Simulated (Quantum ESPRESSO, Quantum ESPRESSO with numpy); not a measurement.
# Band extrema and thermoelectric coefficients of KI

Wanted: the gap, valleys, effective masses and constant-relaxation-time transport of KI.

Method: DFT LDA, scalar-relativistic, plane waves, PseudoDojo norm-conserving pseudopotentials, in Quantum ESPRESSO 7.5.

This is a report of a sequence of runs, with most program output left out.

### 1. Starting point

Symmetry: Pm-3m, No. 221, cubic system. Conventional cell: a = 4.291 Å, b = 4.291 Å, c = 4.291 Å, α = 90.00°, β = 90.00°, γ = 90.00°. Nearest to K lie 8 I at 3.72 Å. I has 8 K at 3.72 Å nearest. Farther neighbours and most contacts between anions are not listed.

### 2. A first look on a coarse mesh

A coarse mesh with broad smearing shows cheaply whether there is a gap and how far the cell is from rest. The later settings follow from it.

Contents of probe.in:

```
&control
   calculation = 'scf'
   prefix = 'x'
   outdir = './tmp'
   pseudo_dir = './pseudo'
   tprnfor = .true.
   tstress = .true.
   verbosity = 'high'
/
&system
   ibrav = 0
   nat = 2
   ntyp = 2
   ecutwfc = 72.0
   occupations = 'smearing'
   smearing = 'gaussian'
   degauss = 0.01
/
&electrons
   conv_thr = 1.0d-07
   mixing_beta = 0.7
   electron_maxstep = 100
/
ATOMIC_SPECIES
 K      39.0983  K.upf
 I     126.9045  I.upf
CELL_PARAMETERS angstrom
     4.291197000    0.000000000    0.000000000
     0.000000000    4.291197000    0.000000000
     0.000000000    0.000000000    4.291197000
ATOMIC_POSITIONS crystal
 K      0.000000000   0.000000000   0.000000000
 I      0.500000000   0.500000000   0.500000000
K_POINTS automatic
 4 4 4 0 0 0
```

The run is started by

```bash
> OMP_NUM_THREADS=1 mpirun -n 4 pw.x -nk 4 -in probe.in > probe.out
```

Elapsed: 3.6 s, on 4 MPI ranks of Arm Neoverse V1, shared host; peak memory 0.08 GiB; 14 s of CPU time.

A gap read on the k-mesh alone can miss the band edges.

This step gave:

```yaml
free_energy: -1171.1913 eV
energy_per_atom: -585.5957 eV
volume_per_atom: 39.51 Å³
pressure: -1.645 GPa
gap_on_the_ground_state_mesh: 2.977 eV
```

The cell starts stretched (-1.6 GPa), and the mesh shows a gap of 2.98 eV.

### 3. Relaxing the structure

Band edges move by tens of meV for each per cent of volume, so cell and ions are relaxed before anything is read from the bands.

Contents of relax.in:

```
&control
   calculation = 'vc-relax'
   prefix = 'x'
   outdir = './tmp'
   pseudo_dir = './pseudo'
   tprnfor = .true.
   tstress = .true.
   forc_conv_thr = 2.0d-05
   etot_conv_thr = 1.0d-07
   nstep = 40
/
&system
   ibrav = 0
   nat = 2
   ntyp = 2
   ecutwfc = 72.0
   occupations = 'fixed'
   nbnd = 10
/
&electrons
   conv_thr = 1.0d-11
   mixing_beta = 0.7
   electron_maxstep = 100
/
&ions
/
&cell
   press_conv_thr = 0.1
/
ATOMIC_SPECIES
 K      39.0983  K.upf
 I     126.9045  I.upf
CELL_PARAMETERS angstrom
     4.291197000    0.000000000    0.000000000
     0.000000000    4.291197000    0.000000000
     0.000000000    0.000000000    4.291197000
ATOMIC_POSITIONS crystal
 K      0.000000000   0.000000000   0.000000000
 I      0.500000000   0.500000000   0.500000000
K_POINTS automatic
 6 6 6 0 0 0
```

The run is started by

```bash
> OMP_NUM_THREADS=1 mpirun -n 4 pw.x -nk 4 -in relax.in > relax.out
```

Elapsed: 37 s, on 4 MPI ranks; peak memory 0.08 GiB; 2.5 min of CPU time.

Relaxation path:

| step | energy less that of the first step (eV) | largest force (eV/Å) | volume (Å³) |
| --- | --- | --- | --- |
| 1 | 0.0000 | 0.0000 | 79.02 |
| 2 | -0.0072 | 0.0000 | 78.33 |
| 3 | -0.0172 | 0.0000 | 77.30 |
| 4 | -0.0302 | 0.0000 | 75.78 |
| 5 | -0.0449 | 0.0000 | 73.53 |
| 6 | -0.0545 | 0.0000 | 70.25 |
| 7 | -0.0545 | 0.0000 | 69.96 |
| 8 | -0.0545 | 0.0000 | 69.99 |
| 9 | -0.0544 | 0.0000 | 69.99 |

| conventional cell, symmetrised | before | after | change |
| --- | --- | --- | --- |
| a (Å) | 4.291 | 4.121 | -4.0 % |
| b (Å) | 4.291 | 4.121 | -4.0 % |
| c (Å) | 4.291 | 4.121 | -4.0 % |
| volume (Å³/atom) | 39.51 | 34.99 | -11.4 % |

The relaxed structure:

```
K I
1.0
     4.12100    0.00000    0.00000
     0.00000    4.12100    0.00000
     0.00000    0.00000    4.12100
K I
1 1
Direct
  0.00000 0.00000 0.00000
  0.50000 0.50000 0.50000
```

Numbers from this step:

| Quantity | Value |
| --- | --- |
| free energy | -1171.2557 eV |
| energy per atom | -585.6278 eV |
| volume per atom | 34.99 Å³ |
| pressure | -0.004 GPa |
| gap on the ground-state mesh | 3.318 eV |

The cell shrank by 11.4 % in volume.

### 4. Ground state

The self-consistent density of the unstrained cell, on which its band runs build.

Contents of scf.in:

```
&control
   calculation = 'scf'
   prefix = 'x'
   outdir = './tmp'
   pseudo_dir = './pseudo'
   tprnfor = .true.
   tstress = .true.
/
&system
   ibrav = 0
   nat = 2
   ntyp = 2
   ecutwfc = 72.0
   occupations = 'fixed'
   nbnd = 10
/
&electrons
   conv_thr = 1.0d-12
   mixing_beta = 0.7
   electron_maxstep = 100
/
ATOMIC_SPECIES
 K      39.0983  K.upf
 I     126.9045  I.upf
CELL_PARAMETERS angstrom
     4.120998031    0.000000000    0.000000000
     0.000000000    4.120998031    0.000000000
     0.000000000    0.000000000    4.120998031
ATOMIC_POSITIONS crystal
 K      0.000000000   0.000000000   0.000000000
 I      0.500000000   0.500000000   0.500000000
K_POINTS automatic
 6 6 6 0 0 0
```

The run is started by

```bash
> OMP_NUM_THREADS=1 mpirun -n 4 pw.x -nk 4 -in scf.in > scf.out
```

Wall time 5.9 s (4 MPI ranks); peak memory 0.08 GiB; 23 s of CPU time.

At this level the gap is 3.32 eV on the k-mesh of the self-consistent run, which can miss the band edges.

### 5. Band mesh and path

A mesh of 16×16×16 points at fixed density shows where the extrema lie and feeds the interpolation.

Contents of nscf.in:

```
&control
  verbosity = 'high'
   calculation = 'nscf'
   prefix = 'x'
   outdir = './tmp'
   pseudo_dir = './pseudo'
/
&system
  nbnd = 16
   ibrav = 0
   nat = 2
   ntyp = 2
   ecutwfc = 72.0
   occupations = 'fixed'
/
&electrons
  diago_full_acc = .true.
  diago_thr_init = 1.0d-9
   conv_thr = 1.0d-12
   mixing_beta = 0.7
   electron_maxstep = 100
/
ATOMIC_SPECIES
 K      39.0983  K.upf
 I     126.9045  I.upf
CELL_PARAMETERS angstrom
     4.120998031    0.000000000    0.000000000
     0.000000000    4.120998031    0.000000000
     0.000000000    0.000000000    4.120998031
ATOMIC_POSITIONS crystal
 K      0.000000000   0.000000000   0.000000000
 I      0.500000000   0.500000000   0.500000000
K_POINTS automatic
 16 16 16 0 0 0
```

The run is started by

```bash
> OMP_NUM_THREADS=1 mpirun -n 4 pw.x -nk 4 -in nscf.in > nscf.out
```

The job ended after 52 s (4 MPI ranks; peak memory 0.08 GiB).

Numbers from this step:

```yaml
gap_on_the_band_mesh: 3.318 eV
```

### 6. Bands along a path

Eigenvalues along a path through the zone show the dispersion between the points of the mesh.

A path through the symmetry points, for the eye.

bands.in, as its differences from nscf.in of step 5:

```diff
@@ -2,3 +2,3 @@
   verbosity = 'high'
-   calculation = 'nscf'
+   calculation = 'bands'
    prefix = 'x'
@@ -32,3 +32,12 @@
  I      0.500000000   0.500000000   0.500000000
-K_POINTS automatic
- 16 16 16 0 0 0
+K_POINTS crystal
+ 50
+   0.000000000  0.000000000  0.000000000 1
+   0.000000000  0.062500000  0.000000000 1
+   0.000000000  0.125000000  0.000000000 1
+   0.000000000  0.187500000  0.000000000 1
+   0.000000000  0.250000000  0.000000000 1
+   0.000000000  0.312500000  0.000000000 1
+   0.000000000  0.375000000  0.000000000 1
+   0.000000000  0.437500000  0.000000000 1
+      [... 42 more points cut here ...]
```

The run is started by

```bash
> OMP_NUM_THREADS=1 mpirun -n 4 pw.x -nk 4 -in bands.in > bands.out
```

Run time: 17 s. Hardware: 4 MPI ranks; peak memory 0.08 GiB.

The electronic bands at the labelled points (eV, zero at the Fermi or highest occupied level of the dense run; v1 is the highest filled band, c1 the lowest empty one):

| point | v3 | v2 | v1 | c1 | c2 | c3 | c4 |
| --- | --- | --- | --- | --- | --- | --- | --- |
| Γ | -0.44 | -0.44 | -0.44 | 3.32 | 4.28 | 4.28 | 8.36 |
| halfway | -1.87 | -0.41 | -0.41 | 4.39 | 4.76 | 6.03 | 8.24 |
| X | -2.83 | -0.39 | -0.39 | 5.55 | 5.81 | 6.86 | 7.38 |
| halfway | -2.48 | -1.35 | -0.21 | 4.70 | 5.69 | 7.19 | 7.30 |
| M | -2.07 | -2.07 | 0.00 | 3.53 | 5.52 | 6.58 | 6.58 |
| halfway | -1.81 | -1.44 | -0.31 | 5.04 | 5.21 | 6.59 | 7.31 |
| Γ | -0.44 | -0.44 | -0.44 | 3.32 | 4.28 | 4.28 | 8.36 |
| halfway | -1.58 | -1.41 | -1.41 | 5.92 | 5.94 | 5.94 | 6.96 |
| R | -2.09 | -2.09 | -2.09 | 5.49 | 5.49 | 5.49 | 9.08 |
| halfway | -2.29 | -1.38 | -1.20 | 5.01 | 5.50 | 6.42 | 7.52 |
| X | -2.83 | -0.39 | -0.39 | 5.55 | 5.81 | 6.86 | 7.38 |
| jump to R | -2.09 | -2.09 | -2.09 | 5.49 | 5.49 | 5.49 | 9.08 |
| halfway | -2.08 | -2.08 | -1.22 | 4.32 | 5.94 | 5.94 | 7.52 |
| M | -2.07 | -2.07 | 0.00 | 3.53 | 5.52 | 6.58 | 6.58 |

On this path the gap is indirect, 3.32 eV, with the valence top at M and the conduction bottom at Γ. The least direct gap is 3.53 eV.

### 7. Curvature at the band edges

Central differences along 13 directions give the curvature at each extremum. Two step lengths are used, which the caption names.

Edit bands.in of step 6 so:

```diff
@@ -33,11 +33,11 @@
 K_POINTS crystal
- 50
+ 159
    0.000000000  0.000000000  0.000000000 1
-   0.000000000  0.062500000  0.000000000 1
-   0.000000000  0.125000000  0.000000000 1
-   0.000000000  0.187500000  0.000000000 1
-   0.000000000  0.250000000  0.000000000 1
-   0.000000000  0.312500000  0.000000000 1
-   0.000000000  0.375000000  0.000000000 1
-   0.000000000  0.437500000  0.000000000 1
-      [... 42 more points cut here ...]
+   0.005247018  0.000000000  0.000000000 1
+   0.000000000  0.005247018  0.000000000 1
+   0.000000000  0.000000000  0.005247018 1
+   0.003710202  0.003710202  0.000000000 1
+   0.003710202 -0.003710202  0.000000000 1
+   0.003710202  0.000000000  0.003710202 1
+   0.003710202  0.000000000 -0.003710202 1
+      [... 151 more points cut here ...]
```

Elapsed: 43 s, on 4 MPI ranks; peak memory 0.08 GiB; 2.9 min of CPU time.

Numbers from this step:

- gap: 3.318 eV
- least direct gap at the extrema: 3.527 eV

Principal masses from central differences at 0.008 and 0.03 1/Å; none where several bands meet, where no mass tensor could be fitted or where the gap at the point is too small for a parabola; 0.04 and 0.08 1/Å away from Γ, extrapolated to zero step, since the plane-wave count jumps with k. Band extrema:

| band | point | k1 | k2 | k3 | valleys in the zone | degeneracy | E - E_VBM (eV) | direct gap there (eV) | m1 (m_e) | m2 (m_e) | m3 (m_e) | DOS mass of one valley (m_e) | conductivity mass (m_e) | non-parabolicity (1/eV) |
| --- | --- | --- | --- | --- | --- | --- | --- | --- | --- | --- | --- | --- | --- | --- |
| conduction | Γ | 0 | 0 | 0 | 1 | 1 | 3.318 | 3.758 | 0.261 | 0.261 | 0.261 | 0.261 | 0.261 | - |
| conduction | M | 0 | 0.5 | 0.5 | 3 | 1 | 3.527 | 3.527 | 0.404 | 0.404 | 0.646 | 0.472 | 0.461 | - |
| valence | M | 0 | 0.5 | 0.5 | 3 | 1 | 0 | 3.527 | 0.285 | 2.04 | 2.04 | 1.06 | 0.668 | - |

Cartesian directions of the cell. Directional masses, by row:

| band | point | branch from the edge | offset from the edge (eV) | m along 100 (m_e) | m along 010 (m_e) | m along 001 (m_e) | m along 110 (m_e) | m along 101 (m_e) | m along 011 (m_e) | m along 111 (m_e) |
| --- | --- | --- | --- | --- | --- | --- | --- | --- | --- | --- |
| conduction | Γ | 1 | 0 | 0.261 | 0.261 | 0.261 | 0.261 | 0.261 | 0.261 | 0.261 |
| conduction | M | 1 | 0 | 0.646 | 0.404 | 0.404 | 0.497 | 0.497 | 0.404 | 0.461 |
| valence | M | 1 | 0 | 0.285 | 2.04 | 2.04 | 0.5 | 0.5 | 2.04 | 0.668 |

Band alignment, in eV, zero at the valence-band maximum:

|  | energy (eV) |
| --- | --- |
| conduction Γ | 3.32 |
| conduction M | 3.53 |
| valence M | 0.00 |

The refined gap is 3.318 eV, within a few meV of the value on the ground-state mesh. Spin–orbit coupling is left out, and with these heavy atoms it can move the edges and change the masses.

### 8. Transport from the interpolated bands

Boltzmann transport with one relaxation time: doping only moves the chemical potential, and τ drops out of the Seebeck and Hall coefficients.

This step: DFT LDA, scalar-relativistic, plane waves, PseudoDojo norm-conserving pseudopotentials (Quantum ESPRESSO with numpy post-processing).

Numbers from this step:

```yaml
hole_density_of_states_mass_at_300_k: 2.32 m_e, all valleys
electron_density_of_states_mass_at_300_k: 0.267 m_e, all valleys; rough where light
gap_used: 3.318 eV
```

Rigid bands, constant relaxation time; rows that the mesh does not resolve are left out; x, y and z agree. Transport, by row, the first 40 of 48 rows:

| T (K) | doping (cm^-3, + holes) | mu - E_VBM (eV) | S x (uV/K) | sigma/tau x (1/(Ω m s)) | kappa_e/tau x (W/(m K s)) | S² sigma/tau x (W/(m K² s)) | R_H, B along z (cm³/C) | Lorenz number (1e-8 V²/K²) | conductivity mass (m_e) | minority/majority carriers | mean S with tau ~ 1/DOS (uV/K) |
| --- | --- | --- | --- | --- | --- | --- | --- | --- | --- | --- | --- |
| 300 | -1.00e21 | 3.808 | -32.3 | 6.06e19 | 4.36e14 | 6.32e10 | -0.00615 | 2.4 | 0.465 | 9.40e-66 | -16.4 |
| 300 | -3.00e20 | 3.632 | -61.5 | 2.08e19 | 1.48e14 | 7.84e10 | -0.021 | 2.37 | 0.407 | 2.80e-62 | -21 |
| 300 | -1.00e20 | 3.538 | -80.5 | 8.11e18 | 6.59e13 | 5.26e10 | -0.0632 | 2.71 | 0.347 | 3.30e-60 | 26.1 |
| 300 | -3.00e19 | 3.438 | -90.3 | 2.82e18 | 2.13e13 | 2.30e10 | -0.209 | 2.51 | 0.299 | 5.10e-58 | -38.9 |
| 300 | -1.00e19 | 3.37 | -146.7 | 9.91e17 | 6.39e12 | 2.13e10 | -0.625 | 2.15 | 0.284 | 2.20e-56 | -100.7 |
| 300 | -3.00e18 | 3.322 | -234.9 | 3.04e17 | 1.81e12 | 1.68e10 | -2.08 | 1.99 | 0.278 | 4.60e-55 | -186.1 |
| 300 | -1.00e18 | 3.289 | -324.7 | 1.02e17 | 5.92e11 | 1.07e10 | -6.25 | 1.94 | 0.277 | 5.00e-54 | -274.1 |
| 300 | -1.00e17 | 3.227 | -520.8 | 1.02e16 | 5.87e10 | 2.77e9 | -62.5 | 1.91 | 0.276 | 5.40e-52 | -469.2 |
| 300 | 1.00e17 | 0.1755 | 802.2 | 3.95e15 | 2.25e10 | 2.54e9 | 32.4 | 1.9 | 0.714 | 5.50e-52 | 747.3 |
| 300 | 1.00e18 | 0.1159 | 603.9 | 3.95e16 | 2.25e11 | 1.44e10 | 3.24 | 1.9 | 0.714 | 5.50e-54 | 549 |
| 300 | 3.00e18 | 0.0873 | 509.4 | 1.18e17 | 6.76e11 | 3.07e10 | 1.08 | 1.9 | 0.714 | 6.00e-55 | 454.7 |
| 300 | 1.00e19 | 0.0555 | 406.4 | 3.94e17 | 2.26e12 | 6.51e10 | 0.323 | 1.91 | 0.715 | 5.30e-56 | 352 |
| 300 | 3.00e19 | 0.0252 | 313.7 | 1.18e18 | 6.82e12 | 1.16e11 | 0.107 | 1.93 | 0.717 | 5.50e-57 | 260.4 |
| 300 | 1.00e20 | -0.0126 | 216.7 | 3.90e18 | 2.32e13 | 1.83e11 | 0.032 | 1.98 | 0.723 | 3.80e-58 | 166.1 |
| 300 | 3.00e20 | -0.0585 | 138.8 | 1.14e19 | 7.21e13 | 2.20e11 | 0.0104 | 2.1 | 0.739 | 2.10e-59 | 93.3 |
| 300 | 1.00e21 | -0.1394 | 77.2 | 3.57e19 | 2.47e14 | 2.13e11 | 0.00288 | 2.31 | 0.789 | 2.80e-61 | 38.1 |
| 600 | -1.00e21 | 3.801 | -63.4 | 6.00e19 | 8.28e14 | 2.41e11 | -0.00616 | 2.3 | 0.47 | 3.30e-33 | -32 |
| 600 | -3.00e20 | 3.615 | -111.2 | 2.04e19 | 2.83e14 | 2.52e11 | -0.0211 | 2.32 | 0.415 | 4.00e-31 | -22.3 |
| 600 | -1.00e20 | 3.503 | -150.2 | 7.68e18 | 1.23e14 | 1.73e11 | -0.0639 | 2.67 | 0.367 | 1.00e-29 | -19.4 |
| 600 | -3.00e19 | 3.401 | -196.4 | 2.57e18 | 4.36e13 | 9.93e10 | -0.213 | 2.82 | 0.328 | 2.50e-28 | -87.4 |
| 600 | -1.00e19 | 3.324 | -265 | 9.00e17 | 1.47e13 | 6.32e10 | -0.636 | 2.73 | 0.313 | 3.40e-27 | -168.4 |
| 600 | -3.00e18 | 3.253 | -358.5 | 2.75e17 | 4.38e12 | 3.53e10 | -2.12 | 2.66 | 0.307 | 4.40e-26 | -266.2 |
| 600 | -1.00e18 | 3.193 | -450.2 | 9.22e16 | 1.46e12 | 1.87e10 | -6.35 | 2.63 | 0.306 | 4.20e-25 | -359 |
| 600 | -1.00e17 | 3.073 | -647.2 | 9.24e15 | 1.45e11 | 3.87e9 | -63.5 | 2.62 | 0.305 | 4.30e-23 | -556.6 |
| 600 | 1.00e17 | 0.4102 | 906.3 | 3.67e15 | 4.52e10 | 3.01e9 | 30 | 2.05 | 0.768 | 4.30e-23 | 838.3 |
| 600 | 1.00e18 | 0.2911 | 707.9 | 3.67e16 | 4.52e11 | 1.84e10 | 3 | 2.05 | 0.768 | 4.30e-25 | 640 |
| 600 | 3.00e18 | 0.2341 | 613.3 | 1.10e17 | 1.36e12 | 4.14e10 | 1 | 2.06 | 0.768 | 4.70e-26 | 545.4 |
| 600 | 1.00e19 | 0.1715 | 509.9 | 3.66e17 | 4.53e12 | 9.53e10 | 0.3 | 2.06 | 0.769 | 4.20e-27 | 442 |
| 600 | 3.00e19 | 0.1135 | 416 | 1.10e18 | 1.36e13 | 1.90e11 | 0.0998 | 2.06 | 0.77 | 4.60e-28 | 348.2 |
| 600 | 1.00e20 | 0.0472 | 315.2 | 3.64e18 | 4.55e13 | 3.61e11 | 0.0297 | 2.09 | 0.775 | 3.80e-29 | 247.7 |
| 600 | 3.00e20 | -0.0206 | 228.3 | 1.07e19 | 1.38e14 | 5.59e11 | 0.00969 | 2.14 | 0.788 | 3.40e-30 | 161.4 |
| 600 | 1.00e21 | -0.1163 | 147.9 | 3.40e19 | 4.66e14 | 7.45e11 | 0.00269 | 2.28 | 0.828 | 1.60e-31 | 80.8 |
| 900 | -1.00e21 | 3.788 | -91.9 | 5.92e19 | 1.18e15 | 4.99e11 | -0.00616 | 2.22 | 0.476 | 3.60e-22 | -43.8 |
| 900 | -3.00e20 | 3.587 | -152.2 | 1.98e19 | 4.02e14 | 4.58e11 | -0.0211 | 2.26 | 0.427 | 1.60e-20 | -41.1 |
| 900 | -1.00e20 | 3.457 | -209.5 | 7.22e18 | 1.63e14 | 3.17e11 | -0.0642 | 2.51 | 0.391 | 2.60e-19 | -68.1 |
| 900 | -3.00e19 | 3.338 | -282.7 | 2.32e18 | 5.62e13 | 1.85e11 | -0.215 | 2.7 | 0.365 | 4.00e-18 | -144.5 |
| 900 | -1.00e19 | 3.243 | -364.1 | 7.95e17 | 1.97e13 | 1.05e11 | -0.647 | 2.75 | 0.355 | 4.10e-17 | -230.2 |
| 900 | -3.00e18 | 3.145 | -462.5 | 2.41e17 | 6.00e12 | 5.16e10 | -2.16 | 2.76 | 0.351 | 4.80e-16 | -330.5 |
| 900 | -1.00e18 | 3.059 | -555.6 | 8.07e16 | 2.01e12 | 2.49e10 | -6.47 | 2.77 | 0.349 | 4.40e-15 | -424.2 |
| 900 | -1.00e17 | 2.88 | -753.3 | 8.08e15 | 2.01e11 | 4.58e9 | -64.7 | 2.77 | 0.349 | 4.40e-13 | -622.1 |

Mean of the diagonal. Seebeck coefficient against p-type doping:

| p-type doping (cm^-3) | 300 K (μV/K) | 600 K (μV/K) | 900 K (μV/K) |
| --- | --- | --- | --- |
| 1.0e17 | 802 | 906 | 977 |
| 1.0e18 | 604 | 708 | 778 |
| 3.0e18 | 509 | 613 | 684 |
| 1.0e19 | 406 | 510 | 580 |
| 3.0e19 | 314 | 416 | 486 |
| 1.0e20 | 217 | 315 | 384 |
| 3.0e20 | 139 | 228 | 294 |
| 1.0e21 | 77.2 | 148 | 205 |

The density of states has structure finer than the step of the table below, so its rows give means over 0.2 eV, whole bins alone (the curve runs from -1.5 to 4.78 eV). Peaks (eV: height): -0.42: 4.93.

Table of density of states by energy, zero at the valence-band maximum; means over each step:

| energy (eV) | density of states (states/eV/cell) |
| --- | --- |
| -1.4 | 2.02 |
| -1.2 | 1.93 |
| -1.0 | 1.99 |
| -0.8 | 2.13 |
| -0.6 | 2.63 |
| -0.4 | 3.58 |
| -0.2 | 1.16 |
| 0.0 | 0.189 |
| 0.2 | 0 |
| 0.4 | 0 |
| 0.6 | 0 |
| 0.8 | 0 |
| 1.0 | 0 |
| 1.2 | 0 |
| 1.4 | 0 |
| 1.6 | 0 |
| 1.8 | 0 |
| 2.0 | 0 |
| 2.2 | 0 |
| 2.4 | 0 |
| 2.6 | 0 |
| 2.8 | 0 |
| 3.0 | 0 |
| 3.2 | 0 |
| 3.4 | 0.0185 |
| 3.6 | 0.162 |
| 3.8 | 0.343 |
| 4.0 | 0.492 |
| 4.2 | 0.648 |
| 4.4 | 0.949 |
| 4.6 | 1.27 |

Settings: bands on 16×16×16 points, 1115 star functions (5 a point), sums on 96×96×96; no shift of the gap.

The thermal density-of-states mass of electrons, 0.27 mₑ, agrees with 0.26 mₑ from the curvature and the valley count.

### 9. Summary of results

```json
{"gap": "3.318 eV, indirect", "valence-band maximum": "M", "conduction-band minimum": "Γ", "electron masses (mₑ)": "0.261, 0.261, 0.261", "hole masses (mₑ)": "0.285, 2.04, 2.04", "hole valleys": "3", "Seebeck coefficient at 300 K, n-type 1e19 cm⁻³ (x, y, z)": "-147, -147, -147 µV/K", "Seebeck coefficient at 300 K, p-type 1e19 cm⁻³ (x, y, z)": "406, 406, 406 µV/K"}
```

**Reading.** KI has an indirect gap of 3.32 eV at this level, from M to Γ, with conductivity masses of 0.26 mₑ (from the curvature) for electrons and 0.67 mₑ for holes. The conduction valley is nearly isotropic. A second conduction valley lies only 0.209 eV higher and fills at high doping or temperature. At 1e20 cm⁻³ and 300 K the power factor over τ is larger for holes, by a factor of 3.5; equal relaxation times are assumed, which favours heavy bands. Between 1e17 and 1e18 cm⁻³ the Seebeck coefficient of holes falls by 198 µV/K, the (k/e) ln 10 = 198 µV/K a decade of a non-degenerate gas. Holes in wide-gap halides tend to trap themselves and hop, and such crystals are hard to dope, so the p-type rows are formal. The order of the valleys is fragile: by their volume potentials in LDA the M valley drops below the Γ valley at a volume change of about -4.6 %. Semilocal functionals usually give gaps that are too small, and light masses that are too light along with them. Spin–orbit coupling is left out, which can shift and split bands of the heavier elements.

[Launcher and loader lines and one remark on files are left out of these logs.]

[Logs are printed without paths, hosts, clocks, repeated set-up lines and the standing remarks that a program may print on its own settings, such as how far it seeks lower states.]

[Hosts, paths, dates, database ids (printed as entryN), source tags and the programs' standing remarks are cut or masked in the printed files.]
